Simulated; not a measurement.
# The substitutional impurity Rb_Al in Al2O3 (R-3c) at charge 0

How does the lattice of Al2O3 (R-3c) respond to Rb_Al at charge 0, and which states lie at the filling edge? The model is a cell of 80 host atoms with 1 Al taken out and 1 Rb put in.

Method: plane-wave PAW DFT, PBEsol; relaxation and single points of a defect supercell.

### 1. The structure

The cell holds 80 atoms: 31 Al, 1 Rb and 48 O. Cell: a = 10.278 Å, b = 10.278 Å, c = 10.278 Å, α = 55.3°, β = 55.3°, γ = 55.3°. It derives from Al2O3 (space group R-3c). Nearest the centre at fractional (0.426, 0.426, 0.426): Rb2 at 0.00 Å, O49 at 1.86 Å, O20 at 1.86 Å, O26 at 1.86 Å, O47 at 1.97 Å, O25 at 1.97 Å, O18 at 1.97 Å, Al1 at 2.66 Å.

Known beforehand: the electronic dielectric constant, (3.29, 3.29, 3.26), and the static one, (9.66, 9.66, 11.75), from a response run on this crystal (DFPT, PBEsol) at that run's own cell.

The cell's shortest repeat is 9.5 Å.

The run is spin-polarised, with the moment locked to 2 μB.

### 2. Relaxation, PBEsol

Random displacements of about 0.05 Å break the site symmetry at the start, so that the relaxation can reach a distorted minimum if there is one. Forces are taken at one point at (¼, ¼, ¼). The moment is locked at 2 μB to get this spin state; other moments, where tried, are runs of their own.

Input file q0_M2.relax/input.yaml:

```yaml
crystal:
  lattice:
    - [4.77330533, 2.75586912, 8.67524507]
    - [-4.77330533, 2.75586912, 8.67524507]
    - [0.0, -5.51173823, 8.67524507]
  atoms:
    - { symbol: Al, position: [0.3239766, 0.3239766, 0.3239766] }
    - { symbol: Rb, position: [0.4260234, 0.4260234, 0.4260234] }
    - { symbol: Al, position: [0.0739766, 0.0739766, 0.0739766] }
    - { symbol: Al, position: [0.1760234, 0.1760234, 0.1760234] }
    - { symbol: O, position: [0.22208415, 0.02791585, 0.375] }
    - { symbol: O, position: [0.47208415, 0.125, 0.27791585] }
    - { symbol: O, position: [0.02791585, 0.375, 0.22208415] }
    - { symbol: O, position: [0.375, 0.22208415, 0.02791585] }
    - { symbol: O, position: [0.125, 0.27791585, 0.47208415] }
    - { symbol: O, position: [0.27791585, 0.47208415, 0.125] }
    - { symbol: Al, position: [0.3239766, 0.3239766, 0.8239766] }
    - { symbol: Al, position: [0.4260234, 0.4260234, 0.9260234] }
    - { symbol: Al, position: [0.0739766, 0.0739766, 0.5739766] }
    - { symbol: Al, position: [0.1760234, 0.1760234, 0.6760234] }
    - { symbol: O, position: [0.22208415, 0.02791585, 0.875] }
    - { symbol: O, position: [0.47208415, 0.125, 0.77791585] }
    - { symbol: O, position: [0.02791585, 0.375, 0.72208415] }
    - { symbol: O, position: [0.375, 0.22208415, 0.52791585] }
    - { symbol: O, position: [0.125, 0.27791585, 0.97208415] }
    - { symbol: O, position: [0.27791585, 0.47208415, 0.625] }
    - { symbol: Al, position: [0.3239766, 0.8239766, 0.3239766] }
    - { symbol: Al, position: [0.4260234, 0.9260234, 0.4260234] }
    - { symbol: Al, position: [0.0739766, 0.5739766, 0.0739766] }
    - { symbol: Al, position: [0.1760234, 0.6760234, 0.1760234] }
    - { symbol: O, position: [0.22208415, 0.52791585, 0.375] }
    - { symbol: O, position: [0.47208415, 0.625, 0.27791585] }
    - { symbol: O, position: [0.02791585, 0.875, 0.22208415] }
    - { symbol: O, position: [0.375, 0.72208415, 0.02791585] }
    - { symbol: O, position: [0.125, 0.77791585, 0.47208415] }
    - { symbol: O, position: [0.27791585, 0.97208415, 0.125] }
    - { symbol: Al, position: [0.3239766, 0.8239766, 0.8239766] }
    - { symbol: Al, position: [0.4260234, 0.9260234, 0.9260234] }
    - { symbol: Al, position: [0.0739766, 0.5739766, 0.5739766] }
    - { symbol: Al, position: [0.1760234, 0.6760234, 0.6760234] }
    - { symbol: O, position: [0.22208415, 0.52791585, 0.875] }
    - { symbol: O, position: [0.47208415, 0.625, 0.77791585] }
    - { symbol: O, position: [0.02791585, 0.875, 0.72208415] }
    - { symbol: O, position: [0.375, 0.72208415, 0.52791585] }
    - { symbol: O, position: [0.125, 0.77791585, 0.97208415] }
    - { symbol: O, position: [0.27791585, 0.97208415, 0.625] }
    - { symbol: Al, position: [0.8239766, 0.3239766, 0.3239766] }
    - { symbol: Al, position: [0.9260234, 0.4260234, 0.4260234] }
    - { symbol: Al, position: [0.5739766, 0.0739766, 0.0739766] }
    - { symbol: Al, position: [0.6760234, 0.1760234, 0.1760234] }
    - { symbol: O, position: [0.72208415, 0.02791585, 0.375] }
    - { symbol: O, position: [0.97208415, 0.125, 0.27791585] }
    - { symbol: O, position: [0.52791585, 0.375, 0.22208415] }
    - { symbol: O, position: [0.875, 0.22208415, 0.02791585] }
    - { symbol: O, position: [0.625, 0.27791585, 0.47208415] }
    - { symbol: O, position: [0.77791585, 0.47208415, 0.125] }
    - { symbol: Al, position: [0.8239766, 0.3239766, 0.8239766] }
    - { symbol: Al, position: [0.9260234, 0.4260234, 0.9260234] }
    - { symbol: Al, position: [0.5739766, 0.0739766, 0.5739766] }
    - { symbol: Al, position: [0.6760234, 0.1760234, 0.6760234] }
    - { symbol: O, position: [0.72208415, 0.02791585, 0.875] }
    - { symbol: O, position: [0.97208415, 0.125, 0.77791585] }
    - { symbol: O, position: [0.52791585, 0.375, 0.72208415] }
    - { symbol: O, position: [0.875, 0.22208415, 0.52791585] }
    - { symbol: O, position: [0.625, 0.27791585, 0.97208415] }
    - { symbol: O, position: [0.77791585, 0.47208415, 0.625] }
    - { symbol: Al, position: [0.8239766, 0.8239766, 0.3239766] }
    - { symbol: Al, position: [0.9260234, 0.9260234, 0.4260234] }
    - { symbol: Al, position: [0.5739766, 0.5739766, 0.0739766] }
    - { symbol: Al, position: [0.6760234, 0.6760234, 0.1760234] }
    - { symbol: O, position: [0.72208415, 0.52791585, 0.375] }
    - { symbol: O, position: [0.97208415, 0.625, 0.27791585] }
    - { symbol: O, position: [0.52791585, 0.875, 0.22208415] }
    - { symbol: O, position: [0.875, 0.72208415, 0.02791585] }
    - { symbol: O, position: [0.625, 0.77791585, 0.47208415] }
    - { symbol: O, position: [0.77791585, 0.97208415, 0.125] }
    - { symbol: Al, position: [0.8239766, 0.8239766, 0.8239766] }
    - { symbol: Al, position: [0.9260234, 0.9260234, 0.9260234] }
    - { symbol: Al, position: [0.5739766, 0.5739766, 0.5739766] }
    - { symbol: Al, position: [0.6760234, 0.6760234, 0.6760234] }
    - { symbol: O, position: [0.72208415, 0.52791585, 0.875] }
    - { symbol: O, position: [0.97208415, 0.625, 0.77791585] }
    - { symbol: O, position: [0.52791585, 0.875, 0.72208415] }
    - { symbol: O, position: [0.875, 0.72208415, 0.52791585] }
    - { symbol: O, position: [0.625, 0.77791585, 0.97208415] }
    - { symbol: O, position: [0.77791585, 0.97208415, 0.625] }
  host:
    repeats: [2, 2, 2]
    atoms:
      - { symbol: Al, position: [0.6479532, 0.6479532, 0.6479532] }
      - { symbol: Al, position: [0.8520468, 0.8520468, 0.8520468] }
      # ... 8 more atoms of the perfect host
basis:
  ecutwfc: 420
  xc_grid: 2
hamiltonian:
  xc: pbesol
  pseudopotentials: { kind: paw, paw: { folder: soft_1 }, xc_functional: pbe }
kpoints:
  mp_grid: { grid: [1, 1, 1], shift: [0.25, 0.25, 0.25] }
magnetization:
  spin_polarized: true
  initial_magnetization: 2
  spin_locking: { lock_magnetization: hard }
scf:
  occupations: { method: fixed }
  max_iter: 60
output:
  forces: true
  charged_corrections:
    epsilon: [3.29, 3.29, 3.26]
    static_epsilon: [9.66, 9.66, 11.75]
    defect_position: [0.426023, 0.426023, 0.426023]
relax:
  f_tol: 0.02
  max_steps: 80
  random_displacement: { amplitude: 0.05, seed: 1599 }
checkpoint:
  write: "../q0_M2.relax.run"
  compress: false
  write_wavefunctions: true
  write_every: 100000
```

Command:

```sh
$ dft run input.yaml --threads 4 --pin off --max-ram 7536MiB --backend cpu --events-out ev --progress --plain --runs-dir out
```

Numbers of over 12 decimals in the logs are rounded to 6 here.

What it wrote:

```text
[... repeated set-up lines and file paths are left out, and long positions are rounded to six places ...]
Engine: dft, aarch64-unknown-linux-gnu
Pseudopotentials: kind: paw
Pseudopotential: Al, paw, valence charge 3, recommended cutoff 420 eV (normal), soft_1/Al.paw
Pseudopotential: Rb, paw, valence charge 9, recommended cutoff 420 eV (normal), soft_1/Rb.paw
Pseudopotential: O, paw, valence charge 6, recommended cutoff 420 eV (normal), soft_1/O.paw
Functional definition: PBEsol
  exchange = pbesol_x
  correlation = pbesol_c
Crystal: 80 atoms, lattice volume = 684.717 Å³
Basis set: ecut = 420 eV, 13355 PW (Γ), exchange–correlation on 144×144×144 points (8 copies of the dense FFT grid, shifted against one another)
Bands: 276, of which v1, the nominal top of the filled ones, is band 195 counted from 1 (194 counted from 0)
Symmetry: 1 space group operations
k-points: 1
Non-local potential: Al, projectors of the file, l = 0: 2, l = 1: 2, l = 2: 1
Non-local potential: Rb, projectors of the file, l = 0: 3, l = 1: 2, l = 2: 2
Non-local potential: O, projectors of the file, l = 0: 2, l = 1: 2, l = 2: 1
PAW form: soft (Blöchl's): semilocal exchange-correlation on the pseudo side does not see the compensation charge
PAW frozen core: Al, regenerated for the run's functional, and the local potential with it (the file was generated under x = pbe(κ = 0.804, μ = 0.219515), c = pbe(β = 0.066725))
PAW frozen core: Rb, regenerated for the run's functional, and the local potential with it (the file was generated under x = pbe(κ = 0.804, μ = 0.219515), c = pbe(β = 0.066725))
PAW frozen core: O, regenerated for the run's functional, and the local potential with it (the file was generated under x = pbe(κ = 0.804, μ = 0.219515), c = pbe(β = 0.066725))
PAW one-centre angular grid: Al, 110 points (default); XC on 64 Gauss nodes
PAW one-centre angular grid: Rb, 110 points (default); XC on 64 Gauss nodes
PAW one-centre angular grid: O, 110 points (default); XC on 64 Gauss nodes
Initial density: superposition of atomic densities (chi_scale 0.1, normalization cell, long waves kept (reshape's long-wave potential 0.19 eV rms))
Starting moments: Σ|m| = 2 μB on 80 of 80 sites
Initial wavefunctions: pseudopotential atomic-orbital guess
Functional: x = pbesol(κ = 0.804, μ = 0.123457), c = pbesol(β = 0.046)
SCF iter   1: F=—  HF=-46528.773938 eV  |F-HF|=—  |Δ(HF+E_count)|=         —  Δρ=6.11e-2 (↑6.11e-2 ↓5.74e-2)  dr2=1.06e2  dr2_m=3.47e-1  M=2.000 μB ∫|m|=2.012 μB  β_m=0.30  ethr=3.10e-3  ⟨swp⟩=5.0  Hψ=1702  notcnv=0  defer=156
preconditioner: auto → Resta (q_TF=auto, 2.484 Å⁻¹)  ε∞=3.4  [insulator: Δε(μ)=0.050 eV  Ē_g=18.102 eV  n_scr=174 (ndim 8)  ℏωp=28.0 eV  f_vac=0.000  ε∞_Penn≈3.4]
spin=Collinear: Resta preconditioning applied to the charge; magnetization (m = ρ↑ − ρ↓) channel mixes plain (no charge-response kernel on spin).
SCF iter   2: F=—  HF=-46507.547720 eV  |F-HF|=—  |Δ(HF+E_count)|=    2.12e1  Δρ=3.09e-2 (↑3.09e-2 ↓2.97e-2)  dr2=2.68e1  dr2_m=4.47e-1  M=2.000 μB ∫|m|=2.053 μB  β_m=0.44  ethr=3.10e-3  ⟨swp⟩=3.0  Hψ=965  notcnv=0  defer=158
SCF iter   3: F=—  HF=-46500.599110 eV  |F-HF|=—  |Δ(HF+E_count)|=    6.95e0  Δρ=1.64e-2 (↑1.33e-2 ↓1.64e-2)  dr2=3.62e0  dr2_m=1.94e-1  M=2.000 μB ∫|m|=2.059 μB  β_m=0.53  ethr=3.10e-3  ⟨swp⟩=2.5  Hψ=874  notcnv=0  defer=158
SCF iter   4: F=—  HF=-46500.281946 eV  |F-HF|=—  |Δ(HF+E_count)|=   3.17e-1  Δρ=1.40e-2 (↑6.57e-3 ↓1.40e-2)  dr2=2.08e0  dr2_m=1.72e-1  M=2.000 μB ∫|m|=2.073 μB  β_m=0.49  ethr=9.29e-4  ⟨swp⟩=2.5  Hψ=868  notcnv=0  defer=158
SCF iter   5: F=—  HF=-46499.957505 eV  |F-HF|=—  |Δ(HF+E_count)|=   3.24e-1  Δρ=4.26e-3 (↑2.57e-3 ↓4.26e-3)  dr2=1.98e-1  dr2_m=1.46e-2  M=2.000 μB ∫|m|=2.084 μB  β_m=0.46  ethr=5.33e-4  ⟨swp⟩=2.5  Hψ=781  notcnv=0  defer=158
SCF iter   6: F=—  HF=-46499.952920 eV  |F-HF|=—  |Δ(HF+E_count)|=   4.58e-3  Δρ=4.59e-3 (↑1.00e-3 ↓4.59e-3)  dr2=1.53e-1  dr2_m=3.16e-2  M=2.000 μB ∫|m|=2.086 μB  β_m=0.48  ethr=5.07e-5  ⟨swp⟩=2.0  Hψ=829  notcnv=0  defer=158
SCF iter   7: F=—  HF=-46499.943881 eV  |F-HF|=—  |Δ(HF+E_count)|=   9.04e-3  Δρ=1.27e-3 (↑6.13e-4 ↓1.27e-3)  dr2=1.39e-2  dr2_m=2.21e-3  M=2.000 μB ∫|m|=2.088 μB  β_m=0.57  ethr=3.93e-5  ⟨swp⟩=2.0  Hψ=600  notcnv=0  defer=158
SCF iter   8: F=—  HF=-46499.945093 eV  |F-HF|=—  |Δ(HF+E_count)|=   1.21e-3  Δρ=8.73e-4 (↑2.23e-4 ↓8.73e-4)  dr2=5.78e-3  dr2_m=9.94e-4  M=2.000 μB ∫|m|=2.090 μB  β_m=0.56  ethr=3.57e-6  ⟨swp⟩=3.0  Hψ=796  notcnv=0  defer=158
SCF iter   9: F=—  HF=-46499.945403 eV  |F-HF|=—  |Δ(HF+E_count)|=   3.11e-4  Δρ=1.31e-4 (↑9.68e-5 ↓1.31e-4)  dr2=2.19e-4  dr2_m=2.36e-5  M=2.000 μB ∫|m|=2.090 μB  β_m=0.65  ethr=1.48e-6  ⟨swp⟩=2.0  Hψ=488  notcnv=0  defer=157
SCF iter  10: F=—  HF=-46499.945519 eV  |F-HF|=—  |Δ(HF+E_count)|=   1.15e-4  Δρ=6.75e-5 (↑3.04e-5 ↓6.75e-5)  dr2=5.22e-5  dr2_m=5.54e-6  M=2.000 μB ∫|m|=2.090 μB  β_m=0.72  ethr=5.63e-8  ⟨swp⟩=2.5  Hψ=789  notcnv=0  defer=157
SCF iter  11: F=—  HF=-46499.945528 eV  |F-HF|=—  |Δ(HF+E_count)|=   9.30e-6  Δρ=4.04e-5 (↑1.62e-5 ↓4.04e-5)  dr2=1.37e-5  dr2_m=2.18e-6  M=2.000 μB ∫|m|=2.090 μB  β_m=0.65  ethr=1.34e-8  ⟨swp⟩=2.0  Hψ=740  notcnv=0  defer=157
SCF iter  12: F=—  HF=-46499.945528 eV  |F-HF|=—  |Δ(HF+E_count)|=   3.84e-7  Δρ=3.11e-5 (↑4.19e-6 ↓3.11e-5)  dr2=6.74e-6  dr2_m=1.46e-6  M=2.000 μB ∫|m|=2.090 μB  β_m=0.76  ethr=2.56e-9  ⟨swp⟩=3.0  Hψ=1242  notcnv=0
SCF iter  13: F=-46499.945527 eV  HF=-46499.945528 eV  |F-HF|=4.96e-7  |Δ(HF+E_count)|=   7.11e-8  Δρ=7.66e-6 (↑3.64e-6 ↓7.66e-6)  dr2=6.34e-7  dr2_m=5.25e-8  M=2.000 μB ∫|m|=2.090 μB  ethr=1.73e-9  ⟨swp⟩=3.5  Hψ=1101  notcnv=0
SCF 1 converged in 13 iterations: F = -46499.945527 eV  dr2 = 6.34e-7
  greatest PAW one-centre occupation: 0.987 electrons in one spin orbital (limit 2), on the Rb atom at site 1 (counted from 0), in its partial waves of l = 0
relax step   1: F+E_penalty+E_count = -46499.94552701 eV  Δ(F+E_penalty+E_count) = +0.000e0 eV  max|allowed force component| = 1.049e1 eV/Å  Δτ_max = 0.0000 Å  (13 SCF iters, dr2 threshold 1.00e-5 eV, accepted)
[... the SCF cycles and remarks between the steps are left out from here to the last step ...]
relax step   2: F+E_penalty+E_count = -46507.09705922 eV  Δ(F+E_penalty+E_count) = -7.152e0 eV  max|allowed force component| = 4.765e0 eV/Å  Δτ_max = 0.1977 Å  (8 SCF iters, dr2 threshold 1.00e-4 eV, accepted)
relax step   3: F+E_penalty+E_count = -46510.17117002 eV  Δ(F+E_penalty+E_count) = -3.074e0 eV  max|allowed force component| = 1.495e0 eV/Å  Δτ_max = 0.1962 Å  (8 SCF iters, dr2 threshold 1.00e-4 eV, accepted)
relax step   4: F+E_penalty+E_count = -46511.02720251 eV  Δ(F+E_penalty+E_count) = -8.560e-1 eV  max|allowed force component| = 6.991e-1 eV/Å  Δτ_max = 0.1997 Å  (7 SCF iters, dr2 threshold 1.00e-4 eV, accepted)
relax step   5: F+E_penalty+E_count = -46511.14137123 eV  Δ(F+E_penalty+E_count) = -1.142e-1 eV  max|allowed force component| = 9.255e-1 eV/Å  Δτ_max = 0.2000 Å  (7 SCF iters, dr2 threshold 4.81e-5 eV, accepted)
relax step   6: F+E_penalty+E_count = -46511.22037784 eV  Δ(F+E_penalty+E_count) = -7.901e-2 eV  max|allowed force component| = 1.164e-1 eV/Å  Δτ_max = 0.0666 Å  (6 SCF iters, dr2 threshold 1.00e-4 eV, accepted)
relax step   7: F+E_penalty+E_count = -46511.22378335 eV  Δ(F+E_penalty+E_count) = -3.406e-3 eV  max|allowed force component| = 5.343e-2 eV/Å  Δτ_max = 0.0117 Å  (7 SCF iters, dr2 threshold 8.46e-7 eV, accepted)
relax step   8: F+E_penalty+E_count = -46511.22435646 eV  Δ(F+E_penalty+E_count) = -5.731e-4 eV  max|allowed force component| = 2.796e-2 eV/Å  Δτ_max = 0.0050 Å  (7 SCF iters, accepted)
SCF iter   1: F=—  HF=-46511.224138 eV  |F-HF|=—  |Δ(HF+E_count)|=         —  Δρ=7.72e-5 (↑6.39e-5 ↓7.72e-5)  dr2=1.39e-4  dr2_m=1.13e-5  M=2.000 μB ∫|m|=2.147 μB  β_m=0.30  ethr=2.76e-7  ⟨swp⟩=4.0  Hψ=1076  notcnv=0  defer=158
SCF iter   2: F=—  HF=-46511.224117 eV  |F-HF|=—  |Δ(HF+E_count)|=   2.13e-5  Δρ=5.31e-5 (↑4.62e-5 ↓5.31e-5)  dr2=6.44e-5  dr2_m=5.71e-6  M=2.000 μB ∫|m|=2.147 μB  β_m=0.60  ethr=3.55e-8  ⟨swp⟩=1.0  Hψ=568  notcnv=0  defer=152
SCF iter   3: F=—  HF=-46511.224562 eV  |F-HF|=—  |Δ(HF+E_count)|=   4.46e-4  Δρ=2.39e-5 (↑1.55e-5 ↓2.39e-5)  dr2=9.76e-6  dr2_m=3.64e-7  M=2.000 μB ∫|m|=2.147 μB  β_m=0.54  ethr=1.65e-8  ⟨swp⟩=2.0  Hψ=698  notcnv=0  defer=152
SCF iter   4: F=—  HF=-46511.224561 eV  |F-HF|=—  |Δ(HF+E_count)|=   1.73e-6  Δρ=7.17e-6 (↑4.76e-6 ↓7.17e-6)  dr2=8.55e-7  dr2_m=4.97e-8  M=2.000 μB ∫|m|=2.147 μB  β_m=0.67  ethr=2.50e-9  ⟨swp⟩=2.0  Hψ=713  notcnv=0  defer=152
SCF iter   5: F=—  HF=-46511.224560 eV  |F-HF|=—  |Δ(HF+E_count)|=   6.14e-8  Δρ=8.25e-6 (↑3.04e-6 ↓8.25e-6)  dr2=8.53e-7  dr2_m=5.95e-8  M=2.000 μB ∫|m|=2.147 μB  β_m=0.67  ethr=2.19e-10  ⟨swp⟩=2.0  Hψ=784  notcnv=0  defer=152
SCF iter   6: F=-46511.224560 eV  HF=-46511.224560 eV  |F-HF|=1.35e-8  |Δ(HF+E_count)|=   1.11e-7  Δρ=1.26e-6 (↑9.46e-7 ↓1.26e-6)  dr2=2.35e-8  dr2_m=8.37e-10  M=2.000 μB ∫|m|=2.147 μB  ethr=2.56e-11  ⟨swp⟩=2.0  Hψ=1630  notcnv=0
SCF 9 converged in 6 iterations: F = -46511.224560 eV  dr2 = 2.35e-8
relax step   9: F+E_penalty+E_count = -46511.22456035 eV  Δ(F+E_penalty+E_count) = -2.039e-4 eV  max|allowed force component| = 3.295e-3 eV/Å  Δτ_max = 0.0019 Å  (6 SCF iters, accepted)
NSCF: frozen V_eff on 1 k-points
the band table was solved once a step of the walk had ended and its energy, with any forces and stress, was formed, with the checks that follow a solve (2864 applications of the Hamiltonian). They found nothing against the state; [...]
SCF converged after 6 iterations
Stability checked in part: among states of this total moment the steps that led to this state did not find it unstable. No probe was made; neither looks for a lower state of another moment (fixed_total_moment; see scf.lower_state_search)
Magnetization: 2.0000 μB (196.0000 up, 194.0000 down)
Absolute magnetization: 2.1481 μB (∫|ρ↑−ρ↓|, with the PAW one-centre terms)
Spin contamination: 0.0037 ħ² per cell (⟨S²⟩ above its minimum at these occupations)
Per-site moments (μB) at R_I (Å): [(-0.000429414, 0.784293), (0.165099, 0.901269), (-6.891903891338882e-5, 0.766472), [... 77 left out ...]
Free energy (F): -46511.224560 eV
Harris-Foulkes:  -46511.224560 eV  (|F-HF|=1.35e-8)
Internal energy: -46511.224560 eV  (E = F + TS)
E sigma→0 (E₀):  -46511.224560 eV
Fermi energy:    8.184654 (↑ 8.184654, ↓ 8.044630) eV
--- Per-component energies (eV) ---
  E_band       = 491.371502
  E_kinetic    = 9271.240560
  E_local      = -15906.213538  (includes V_loc(G=0)·N_el)
  E_nonlocal   = 3016.808873
  E_hartree    = 5948.711868
  E_xc         = -4771.200410
  E_vxc        = -5521.136735  (∫ρ·V_xc dr)
  E_paw        = -24298.742601  (= ΣΔE_a)
  E_vpaw       = -2266.789880  (= ΣTr[D̂ρ^β])
  E_aug_tail   = 0.037937  (compensation charges beyond the density's cutoff)
  E_ewald      = -19774.278051
  E_core_change = 2.410802  (= ΣΔE_core)
  E_smearing   = -0.000000  (= −TS)
  E_closure    = -0.000000  (closes the sum)
  Σ components = -46511.224560   (vs F -46511.224560, Δ=0.00e0)
--- Forces (eV/Å), atoms counted from 1 ---
  atom   1  Al     0.00012994     0.00082490     0.00238287
  atom   2  Rb     0.00246126    -0.00137796    -0.00019547
  [... 15 atoms left out ...]
  atom  18  O      0.00016499    -0.00057234    -0.00181575
  [... 1 atom left out ...]
  atom  20  O      0.00129486     0.00093744     0.00222270
  [... 4 atoms left out ...]
  atom  25  O     -0.00073179    -0.00099571    -0.00073036
  atom  26  O      0.00016770    -0.00066727     0.00270267
  [... 20 atoms left out ...]
  atom  47  O      0.00215622     0.00055248    -0.00112362
  [... 1 atom left out ...]
  atom  49  O     -0.00077552    -0.00031009     0.00215002
  [... 3 atoms left out ...]
  atom  53  Al    -0.00017166     0.00092254    -0.00126953
  [... 9 atoms left out ...]
  atom  63  Al    -0.00224113    -0.00014699    -0.00005168
  [... 17 atoms left out ...]
  max |Σ_I F_I| component: 2.23e-5 eV/Å
--- Band table (eV) ---
  k-point 0 ↑: bands = ["-15.8273", "-11.4429", "-10.9317", "-10.8716", [... 268 left out ...] "20.7016", "20.7737", "20.8213", "20.8774"]
  k-point 0 ↓: bands = ["-15.6153", "-11.3929", "-10.8847", "-10.6132", [... 268 left out ...] "20.7144", "20.8069", "20.8377", "20.8848"]
--- Relaxed structure (9 steps of the walk, 9 accepted, 0 SCFs on fresh bases) ---
  F+E_penalty+E_count = -46511.22456035 eV   max|allowed force component| = 3.295e-3 eV/Å
  atoms:
    - { symbol: Al, position: [0.329174, 0.330078, 0.328818] }
    - { symbol: Rb, position: [0.448360, 0.449299, 0.447997] }
    [... 15 atoms left out ...]
    - { symbol: O, position: [0.376848, 0.205791, 0.530939] }
    [... 1 atom left out ...]
    - { symbol: O, position: [0.224140, 0.475880, 0.677090] }
    [... 4 atoms left out ...]
    - { symbol: O, position: [0.204885, 0.532199, 0.376475] }
    - { symbol: O, position: [0.474996, 0.678353, 0.223766] }
    [... 20 atoms left out ...]
    - { symbol: O, position: [0.531286, 0.377758, 0.204516] }
    [... 1 atom left out ...]
    - { symbol: O, position: [0.677439, 0.225053, 0.474624] }
    [... 3 atoms left out ...]
    - { symbol: Al, position: [0.572571, 0.069258, 0.572294] }
    [... 9 atoms left out ...]
    - { symbol: Al, position: [0.572663, 0.573460, 0.067991] }
    [... 17 atoms left out ...]
```

Wall time 2.2 min (4 threads of Arm Neoverse V2, shared host); peak memory 2.3 GiB.

The steps of the relaxation:

| step | energy less that of the first step (eV) | largest force component (eV/Å) |
| --- | --- | --- |
| 1 | 0.0000 | 10.4887 |
| 2 | -7.1515 | 4.7645 |
| 3 | -10.2256 | 1.4954 |
| 4 | -11.0817 | 0.6991 |
| 5 | -11.1958 | 0.9255 |
| 6 | -11.2749 | 0.1164 |
| 7 | -11.2783 | 0.0534 |
| 8 | -11.2788 | 0.0280 |
| 9 | -11.2790 | 0.0033 |

The atoms that moved most (Å, from the sites as typed, ahead of the random displacement, the mean shift of all atoms taken out):

| atom | dx | dy | dz | length |
| --- | --- | --- | --- | --- |
| Rb2 | 0.000 | 0.000 | 0.582 | 0.582 |
| O26 | -0.236 | 0.449 | 0.014 | 0.508 |
| O20 | -0.271 | -0.429 | 0.014 | 0.508 |
| O49 | 0.507 | -0.020 | 0.014 | 0.508 |
| O47 | 0.007 | 0.109 | -0.103 | 0.150 |
| O25 | -0.098 | -0.048 | -0.103 | 0.150 |
| O18 | 0.091 | -0.061 | -0.103 | 0.150 |
| Al1 | 0.000 | 0.000 | 0.136 | 0.136 |

The largest force component ends at 0.0033 eV/Å, within the tolerance of 0.02 eV/Å. The energy fell by 11.28 eV, counted from the randomly displaced start.

Neighbours of Rb2 at the end:

| atom | distance (Å) |
| --- | --- |
| O26 | 2.185 |
| O20 | 2.185 |
| O49 | 2.185 |
| O25 | 2.546 |
| O47 | 2.546 |
| O18 | 2.546 |
| O38 | 2.857 |
| O65 | 2.858 |
| O57 | 2.858 |

[end of part 1 of 2]

[Logs are printed without paths, hosts, clocks, repeated set-up lines and the standing remarks that a program may print on its own settings, such as how far it seeks lower states.]

[Hosts, paths, dates, database ids (printed as entryN), source tags and the programs' standing remarks are cut or masked in the printed files.]

[A defect's name tells the site on which it was built; relaxed atoms can leave that site.]

[For some hosts the program warned that the k-mesh of the response run may be too coarse for force constants and the static dielectric constant; such warnings are not shown here.]
